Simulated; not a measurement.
**Which site? a vacancy of P in BPO4 (I-4) (96 atoms)**

At which site of BPO4 (I-4) (96 atoms) does a vacancy of P cost least, and what about the site decides it?

Calculated with an electronic-structure code; Kohn-Sham DFT, PBE, PAW (set soft_2), plane waves.

The database entry behind the starting cell is an old determination (1934), so it need not match the best structure at ambient conditions.

## Step 1: The structure

The cell holds 96 atoms: 16 B, 16 P and 64 O. Cell: a = 8.664 Å, b = 8.664 Å, c = 13.280 Å, α = 90.0°, β = 90.0°, γ = 90.0°. It derives from BPO4 (I-4), repeated 2×2×2. BPO4, space group I-4, structure from the Crystallography Open Database, 2 x 2 x 2 conventional cells; every coordinate displaced by a Gaussian of 0.01 Å.

Limits known from the start: Only the Γ point is sampled, in a cell whose shortest periodic width is 9 Å.

## Step 2: Single point at the start

A single point comes first, to see the forces before anything moves.

input.yaml

```yaml
crystal:
  lattice:
    - [8.664, 0.0, 0.0]
    - [0.0, 8.664, 0.0]
    - [0.0, 0.0, 13.28]
  atoms:
    - { symbol: B, position: [0.00044, 0.24869, 0.1259] }
    - { symbol: B, position: [0.24973, 4.0e-05, 0.37487] }
    - { symbol: P, position: [0.99927, 0.00095, 0.99928] }
    - { symbol: P, position: [0.24933, 0.2514, 0.24952] }
    - { symbol: O, position: [0.06845, 0.12829, 0.065] }
    - { symbol: O, position: [0.43204, 0.37273, 0.06594] }
    - { symbol: O, position: [0.12778, 0.43074, 0.43506] }
    - { symbol: O, position: [0.37005, 0.06699, 0.43585] }
    - { symbol: O, position: [0.31786, 0.37683, 0.31569] }
    - { symbol: O, position: [0.18293, 0.11948, 0.31425] }
    - { symbol: O, position: [0.38089, 0.17904, 0.18527] }
    - { symbol: O, position: [0.12043, 0.32028, 0.18464] }
    - { symbol: B, position: [0.99998, 0.24782, 0.62506] }
    - { symbol: B, position: [0.25095, 0.00123, 0.87453] }
    - { symbol: P, position: [0.00036, 0.99778, 0.49975] }
    - { symbol: P, position: [0.25084, 0.25135, 0.75064] }
    - { symbol: O, position: [0.06862, 0.13005, 0.56598] }
    - { symbol: O, position: [0.43119, 0.37068, 0.56549] }
    - { symbol: O, position: [0.13132, 0.43252, 0.93449] }
    - { symbol: O, position: [0.37163, 0.07126, 0.93462] }
    - { symbol: O, position: [0.32203, 0.38172, 0.81397] }
    - { symbol: O, position: [0.18177, 0.11926, 0.81622] }
    - { symbol: O, position: [0.38082, 0.1815, 0.68465] }
    - { symbol: O, position: [0.11906, 0.31937, 0.68499] }
    - { symbol: B, position: [0.00096, 0.74784, 0.1252] }
    - { symbol: B, position: [0.25097, 0.49916, 0.37426] }
    - { symbol: P, position: [0.99932, 0.50023, 0.99813] }
    - { symbol: P, position: [0.25044, 0.74807, 0.24849] }
    - { symbol: O, position: [0.06836, 0.62883, 0.06591] }
    - { symbol: O, position: [0.4292, 0.8714, 0.06443] }
    - { symbol: O, position: [0.12981, 0.93031, 0.43457] }
    - { symbol: O, position: [0.36967, 0.56818, 0.43367] }
    - { symbol: O, position: [0.32023, 0.88145, 0.31701] }
    - { symbol: O, position: [0.18401, 0.62033, 0.315] }
    - { symbol: O, position: [0.37968, 0.68231, 0.18449] }
    - { symbol: O, position: [0.12021, 0.8203, 0.18506] }
    - { symbol: B, position: [0.00074, 0.74931, 0.62456] }
    - { symbol: B, position: [0.25073, 0.50014, 0.87637] }
    - { symbol: P, position: [0.99917, 0.50013, 0.50157] }
    - { symbol: P, position: [0.2514, 0.74658, 0.7501] }
    - { symbol: O, position: [0.06806, 0.63133, 0.56661] }
    - { symbol: O, position: [0.42863, 0.87166, 0.56542] }
    - { symbol: O, position: [0.12932, 0.9321, 0.93365] }
    - { symbol: O, position: [0.36853, 0.56836, 0.93449] }
    - { symbol: O, position: [0.31941, 0.87747, 0.81537] }
    - { symbol: O, position: [0.17948, 0.62052, 0.81551] }
    - { symbol: O, position: [0.37985, 0.67991, 0.68478] }
    - { symbol: O, position: [0.11937, 0.81885, 0.68487] }
    - { symbol: B, position: [0.50001, 0.25025, 0.12495] }
    - { symbol: B, position: [0.75066, 0.00194, 0.3752] }
    - { symbol: P, position: [0.49956, 0.99916, 0.00027] }
    - { symbol: P, position: [0.75012, 0.2498, 0.25198] }
    - { symbol: O, position: [0.56901, 0.13018, 0.06652] }
    - { symbol: O, position: [0.93303, 0.372, 0.06621] }
    - { symbol: O, position: [0.63083, 0.43006, 0.4345] }
    - { symbol: O, position: [0.8682, 0.06882, 0.43475] }
    - { symbol: O, position: [0.82096, 0.38178, 0.31501] }
    - { symbol: O, position: [0.68115, 0.11973, 0.31531] }
    - { symbol: O, position: [0.88099, 0.18286, 0.18406] }
    - { symbol: O, position: [0.6183, 0.31842, 0.18368] }
    - { symbol: B, position: [0.49932, 0.25022, 0.62408] }
    - { symbol: B, position: [0.75058, 0.99843, 0.87379] }
    - { symbol: P, position: [0.49886, 0.99976, 0.49904] }
    - { symbol: P, position: [0.75023, 0.25174, 0.74944] }
    - { symbol: O, position: [0.56934, 0.13144, 0.56409] }
    - { symbol: O, position: [0.93457, 0.37079, 0.56597] }
    - { symbol: O, position: [0.6296, 0.43118, 0.93462] }
    - { symbol: O, position: [0.86952, 0.07155, 0.93349] }
    - { symbol: O, position: [0.82054, 0.37959, 0.81557] }
    - { symbol: O, position: [0.68021, 0.12087, 0.81423] }
    - { symbol: O, position: [0.8804, 0.18142, 0.68395] }
    - { symbol: O, position: [0.62042, 0.31984, 0.68333] }
    - { symbol: B, position: [0.50097, 0.75023, 0.12409] }
    - { symbol: B, position: [0.75049, 0.50024, 0.37447] }
    - { symbol: P, position: [0.50034, 0.49916, 0.9989] }
    - { symbol: P, position: [0.74868, 0.74949, 0.24934] }
    - { symbol: O, position: [0.56869, 0.63097, 0.06485] }
    - { symbol: O, position: [0.93286, 0.87121, 0.06552] }
    [... 12 atom lines left out ...]
    - { symbol: O, position: [0.6292, 0.93084, 0.93502] }
    - { symbol: O, position: [0.87209, 0.57042, 0.93346] }
    - { symbol: O, position: [0.81886, 0.88249, 0.8163] }
    - { symbol: O, position: [0.67871, 0.62175, 0.81611] }
    - { symbol: O, position: [0.87987, 0.6805, 0.68527] }
    - { symbol: O, position: [0.61919, 0.81983, 0.68493] }
kpoints:
  mp_grid: { grid: [1, 1, 1] }
hamiltonian:
  xc: pbe
scf:
  occupations: { method: fixed }
output:
  forces: true
```

On the command line:

```bash
$ dft run input.yaml --threads 4 --pin off --max-ram 8192MiB --backend cpu --events-out ev --progress --plain --runs-dir out
```

Numbers of over 12 decimals in the logs are rounded to 6 here.

What it wrote:

```text
[...]
Pseudopotentials: kind: paw
Pseudopotential: B, paw, valence charge 3, recommended cutoff 420 eV (normal), B.paw
Pseudopotential: P, paw, valence charge 5, recommended cutoff 420 eV (normal), P.paw
Pseudopotential: O, paw, valence charge 6, recommended cutoff 420 eV (normal), O.paw
[... 5 lines on functional and potentials left out ...]
Crystal: 96 atoms, lattice volume = 996.862 Å³
Basis set: ecut = 420 eV, 19557 PW (Γ), exchange–correlation on 120×120×180 points (8 copies of the dense FFT grid, shifted against one another)
Bands: 352, of which v1, the nominal top of the filled ones, is band 256 counted from 1 (255 counted from 0)
Symmetry: 1 space group operations
Space group: P1 (ITA 1), of the structure as read, at distance tolerance 1.0e-4 Å
k-points: 1
[... 7 lines on functional and potentials left out ...]
Initial density: superposition of atomic densities (neutral atoms: chi_scale 0, normalization atom), corrected by the library's trained network
Initial wavefunctions: pseudopotential atomic-orbital guess
[...]
SCF iter   1: F=—  HF=-50960.031970 eV  |F-HF|=—  |Δ(HF+E_count)|=         —  Δρ=1.86e-3  dr2=8.56e-3  ethr=1.77e-3  ⟨swp⟩=6.0  Hψ=1359  notcnv=0  defer=93
preconditioner: auto → Resta (q_TF=auto, 2.442 Å⁻¹)  ε∞=3.1  [insulator: Δε(μ)=7.421 eV  Ē_g=18.299 eV  n_scr=238 (ndim 8)  ℏωp=26.6 eV  f_vac=0.130  ε∞_Penn≈3.1]
SCF iter   2: F=—  HF=-50960.054373 eV  |F-HF|=—  |Δ(HF+E_count)|=   2.24e-2  Δρ=9.83e-4  dr2=2.77e-3  ethr=1.67e-6  ⟨swp⟩=4.0  Hψ=749  notcnv=0  defer=94
SCF iter   3: F=—  HF=-50960.063249 eV  |F-HF|=—  |Δ(HF+E_count)|=   8.88e-3  Δρ=2.93e-4  dr2=5.50e-4  ethr=5.41e-7  ⟨swp⟩=2.0  Hψ=517  notcnv=0  defer=76
automatic band count: iteration 3 solves 334 bands in place of 352: the levels show a gap, and the empty bands left out lie too high to hold charge; the band table lists the bands solved (type scf.n_extra_bands for more)
SCF iter   4: F=—  HF=-50960.063439 eV  |F-HF|=—  |Δ(HF+E_count)|=   1.91e-4  Δρ=6.47e-5  dr2=3.53e-5  ethr=1.07e-7  ⟨swp⟩=3.0  Hψ=523  notcnv=0  defer=76
SCF iter   5: F=—  HF=-50960.061893 eV  |F-HF|=—  |Δ(HF+E_count)|=   1.55e-3  Δρ=2.82e-5  dr2=5.99e-6  ethr=6.90e-9  ⟨swp⟩=3.0  Hψ=554  notcnv=0  defer=76
SCF iter   6: F=—  HF=-50960.061899 eV  |F-HF|=—  |Δ(HF+E_count)|=   5.57e-6  Δρ=1.20e-5  dr2=1.07e-6  ethr=1.17e-9  ⟨swp⟩=3.0  Hψ=511  notcnv=0  defer=76
SCF iter   7: F=—  HF=-50960.061899 eV  |F-HF|=—  |Δ(HF+E_count)|=   5.25e-7  Δρ=4.59e-6  dr2=1.60e-7  ethr=2.10e-10  ⟨swp⟩=3.0  Hψ=551  notcnv=0  defer=76
SCF iter   8: F=-50960.061899 eV  HF=-50960.061899 eV  |F-HF|=5.52e-9  |Δ(HF+E_count)|=   5.50e-8  Δρ=1.27e-6  dr2=1.41e-8  ethr=1.95e-11  ⟨swp⟩=5.0  Hψ=1011  notcnv=0
SCF 1 converged in 8 iterations: F = -50960.061899 eV  dr2 = 1.41e-8
[...]
SCF converged after 8 iterations
Free energy (F): -50960.061899 eV
Harris-Foulkes:  -50960.061899 eV  (|F-HF|=5.52e-9)
Internal energy: -50960.061899 eV  (E = F + TS)
E sigma→0 (E₀):  -50960.061899 eV
Fermi energy:    3.110419 eV
--- Per-component energies (eV) ---
[...]
Σ components = -50960.061899   (vs F -50960.061899, Δ=0.00e0)
--- Forces (eV/Å), atoms counted from 1 ---
  atom   1  B      0.19028206     0.42592168    -0.58392244
  atom   2  B      0.14608136    -0.01990674    -0.15243101
  atom   3  P     -0.04816956    -0.39527616    -0.30030174
  atom   4  P      0.47194289    -1.41453772    -0.32611755
[...]
atom  96  O      0.95510983     0.38446896     0.93248010
  max |Σ_I F_I| component: 8.77e-6 eV/Å
```

The job ended after 3.2 s (4 threads of AMD EPYC 9R45, shared host; peak memory 1.2 GiB; 9.7 s of CPU time).

The r.m.s. force at the start is 0.78 eV/Å.

## Step 3: Relaxation

With the cell held, the atoms are moved downhill towards a nearby minimum.

input.yaml

```yaml
crystal:
  lattice:
    - [8.664, 0.0, 0.0]
    - [0.0, 8.664, 0.0]
    - [0.0, 0.0, 13.28]
  atoms:
    [... the 96 atom lines of step 2 ...]
kpoints:
  mp_grid: { grid: [1, 1, 1] }
hamiltonian:
  xc: pbe
scf:
  occupations: { method: fixed }
output:
  forces: true
relax:
  f_tol: 0.05
  max_steps: 120
```

What it wrote:

```text
[...]
Crystal: 96 atoms, lattice volume = 996.862 Å³
Basis set: ecut = 420 eV, 19557 PW (Γ), exchange–correlation on 120×120×180 points (8 copies of the dense FFT grid, shifted against one another)
Bands: 352, of which v1, the nominal top of the filled ones, is band 256 counted from 1 (255 counted from 0)
Symmetry: 1 space group operations
[...]
k-points: 1
[...]
SCF iter   1: F=—  HF=-50960.031970 eV  |F-HF|=—  |Δ(HF+E_count)|=         —  Δρ=1.86e-3  dr2=8.56e-3  ethr=1.77e-3  ⟨swp⟩=6.0  Hψ=1359  notcnv=0  defer=93
[...]
SCF iter   6: F=-50960.061899 eV  HF=-50960.061899 eV  |F-HF|=1.01e-7  |Δ(HF+E_count)|=   5.51e-6  Δρ=1.19e-5  dr2=1.06e-6  ethr=1.17e-9  ⟨swp⟩=2.0  Hψ=889  notcnv=0
SCF 1 converged in 6 iterations: F = -50960.061899 eV  dr2 = 1.06e-6
[...]
relax step   1: F+E_penalty+E_count = -50960.06189872 eV  Δ(F+E_penalty+E_count) = +0.000e0 eV  max|allowed force component| = 2.103e0 eV/Å  Δτ_max = 0.0000 Å  (6 SCF iters, dr2 threshold 6.25e-5 eV, accepted)
[...]
relax step   2: F+E_penalty+E_count = -50961.17123599 eV  Δ(F+E_penalty+E_count) = -1.109e0 eV  max|allowed force component| = 1.364e0 eV/Å  Δτ_max = 0.0295 Å  (5 SCF iters, dr2 threshold 1.00e-4 eV, accepted)
[...]
relax step   3: F+E_penalty+E_count = -50961.88229476 eV  Δ(F+E_penalty+E_count) = -7.111e-1 eV  max|allowed force component| = 3.996e-2 eV/Å  Δτ_max = 0.0540 Å  (6 SCF iters, dr2 threshold 1.00e-4 eV, accepted)
[...]
relax step   4: F+E_penalty+E_count = -50961.88229857 eV  Δ(F+E_penalty+E_count) = -3.812e-6 eV  max|allowed force component| = 4.008e-2 eV/Å  Δτ_max = 0.0000 Å  (4 SCF iters, accepted)
SCF converged after 4 iterations
Free energy (F): -50961.882299 eV
[...]
Internal energy: -50961.882299 eV  (E = F + TS)
E sigma→0 (E₀):  -50961.882299 eV
Fermi energy:    3.024077 eV
[...]
Σ components = -50961.882299   (vs F -50961.882299, Δ=0.00e0)
--- Forces (eV/Å), atoms counted from 1 ---
  atom   1  B     -0.02172815     0.02745627    -0.00476141
  atom   2  B     -0.01287508    -0.01154946    -0.00353450
  atom   3  P     -0.01528131     0.00767877    -0.00019535
  atom   4  P     -0.00102678     0.00084392     0.00758903
[...]
atom  96  O      0.00808592    -0.01697965     0.01284081
  max |Σ_I F_I| component: 1.16e-5 eV/Å
--- Relaxed structure (4 steps of the walk, 4 accepted, 0 SCFs on fresh bases) ---
  F+E_penalty+E_count = -50961.88229857 eV   max|allowed force component| = 4.008e-2 eV/Å
  atoms:
    - { symbol: B, position: [0.000154046, 0.250106, 0.124945] }
    - { symbol: B, position: [0.249556, 6.742210663637582e-6, 0.375005] }
    - { symbol: P, position: [1.000321, 3.3366476021091867e-5, 0.999857] }
    - { symbol: P, position: [0.250079, 0.249969, 0.249814] }
[...]
- { symbol: O, position: [0.620312, 0.823159, 0.686569] }
```

Elapsed: 7.4 s, on 4 threads; peak memory 1.2 GiB.

The relaxation converged after 4 steps, 1.82 eV below its start, with a largest force component of 0.040 eV/Å.

## Step 4: Single point at the relaxed geometry

The electronic structure is read at the final geometry, in a run of its own.

input.yaml

```yaml
crystal:
  lattice:
    - [8.664, 0.0, 0.0]
    - [0.0, 8.664, 0.0]
    - [0.0, 0.0, 13.28]
  atoms:
    - { symbol: B, position: [0.00015, 0.25011, 0.12495] }
    - { symbol: B, position: [0.24956, 1.0e-05, 0.37501] }
    - { symbol: P, position: [0.00032, 3.0e-05, 0.99986] }
    - { symbol: P, position: [0.25008, 0.24997, 0.24981] }
    - { symbol: O, position: [0.07335, 0.12995, 0.06346] }
    - { symbol: O, position: [0.42676, 0.37118, 0.06366] }
    [... 84 atom lines left out ...]
    - { symbol: O, position: [0.63012, 0.92699, 0.93661] }
    - { symbol: O, position: [0.87101, 0.5733, 0.93601] }
    - { symbol: O, position: [0.82325, 0.87923, 0.81368] }
    - { symbol: O, position: [0.67682, 0.61959, 0.81349] }
    - { symbol: O, position: [0.88009, 0.67652, 0.68657] }
    - { symbol: O, position: [0.62031, 0.82316, 0.68657] }
kpoints:
  mp_grid: { grid: [1, 1, 1] }
hamiltonian:
  xc: pbe
scf:
  occupations: { method: fixed }
output:
  forces: true
  stress: true
  populations: true
  dos:
    method: { smearing: { sigma: 0.08 } }
    de: 0.1
    projected: { site_lists: { B: [B], O: [O], P: [P] } }
  eigenvalues: true
  write_density: true
  write_potential: true
  volumetric_format: npy
  elf: true
```

What it wrote:

```text
[...]
Crystal: 96 atoms, lattice volume = 996.862 Å³
Basis set: ecut = 420 eV, 19557 PW (Γ), exchange–correlation on 120×120×180 points (8 copies of the dense FFT grid, shifted against one another)
Bands: 352, of which v1, the nominal top of the filled ones, is band 256 counted from 1 (255 counted from 0)
Symmetry: 1 space group operations
[...]
k-points: 1
[...]
SCF iter   1: F=—  HF=-50961.853881 eV  |F-HF|=—  |Δ(HF+E_count)|=         —  Δρ=1.66e-3  dr2=6.32e-3  ethr=1.77e-3  ⟨swp⟩=6.0  Hψ=1412  notcnv=0  defer=92
[...]
SCF iter   8: F=-50961.882290 eV  HF=-50961.882290 eV  |F-HF|=4.51e-9  |Δ(HF+E_count)|=   1.73e-8  Δρ=1.55e-6  dr2=1.53e-8  ethr=1.95e-11  ⟨swp⟩=29.0  Hψ=3810  notcnv=0
SCF 1 converged in 8 iterations: F = -50961.882290 eV  dr2 = 1.53e-8
[...]
SCF converged after 8 iterations
Free energy (F): -50961.882290 eV
[...]
Internal energy: -50961.882290 eV  (E = F + TS)
E sigma→0 (E₀):  -50961.882290 eV
Fermi energy:    3.024041 eV
[...]
--- Forces (eV/Å), atoms counted from 1 ---
  atom   1  B     -0.02083439     0.02611034    -0.00695551
  atom   2  B     -0.01451064    -0.01311618    -0.00471957
  atom   3  P     -0.01363523     0.00978855    -0.00449275
  atom   4  P     -0.00193993    -0.00187585     0.01236890
  atom   5  O     -0.00545669    -0.00488195    -0.00864502
  atom   6  O      0.01864508    -0.02375589     0.00041298
  atom   7  O     -0.00060816     0.01091939     0.00185720
  atom   8  O      0.01564863    -0.01005205     0.00402545
  atom   9  O     -0.00824785    -0.00098095    -0.02456138
  atom  10  O      0.01199281    -0.00038421     0.00104985
  atom  11  O      0.01756060     0.01266775     0.01481110
  atom  12  O     -0.00482742    -0.02001106     0.00701517
  atom  13  B      0.00060441    -0.00314209    -0.01323913
  atom  14  B     -0.00035316     0.01291214     0.00259851
[...]
atom  95  O      0.00570878     0.01473115    -0.00772292
  atom  96  O      0.00875037    -0.01740015     0.01315741
  max |Σ_I F_I| component: 6.50e-6 eV/Å
--- Stress (GPa, compression-positive) ---
        3.362151      -0.002447      -0.009110
       -0.002487       3.352603       0.010859
       -0.009110       0.010858       4.072014
  P = ⅓ Tr σ = 3.5956 GPa (35.956 kbar)
--- Band table (eV) ---
[...]
--- Löwdin populations: 96 sites ---
  site symbol       q [e]
     0      B      2.3744
     1      B      2.3742
     2      P      2.7530
[...]
95      O      6.5958
  spilling = 0.015263 (of n_electrons = 512.000000)
```

Elapsed: 4.7 s, on 4 threads; peak memory 1.3 GiB.

The run gave:

```
free energy                                      : -50961.8823 eV
free energy per atom                             : -530.8529 eV/atom
SCF cycles                                       : 8
pressure                                         : 3.596 GPa
r.m.s. force component                           : 0.01339 eV/Å
longest force                                    : 0.04272 eV/Å
Fermi energy                                     : 3.024 eV
gap (highest filled to lowest empty level) : 7.453 eV
spilling of the projection                       : 0.01526
```

(Part 1 of 2 ends here.)

[Logs are printed without paths, hosts, clocks, repeated set-up lines and the standing remarks that a program may print on its own settings, such as how far it seeks lower states.]

[Hosts, paths, dates, database ids (printed as entryN), source tags and the programs' standing remarks are cut or masked in the printed files.]
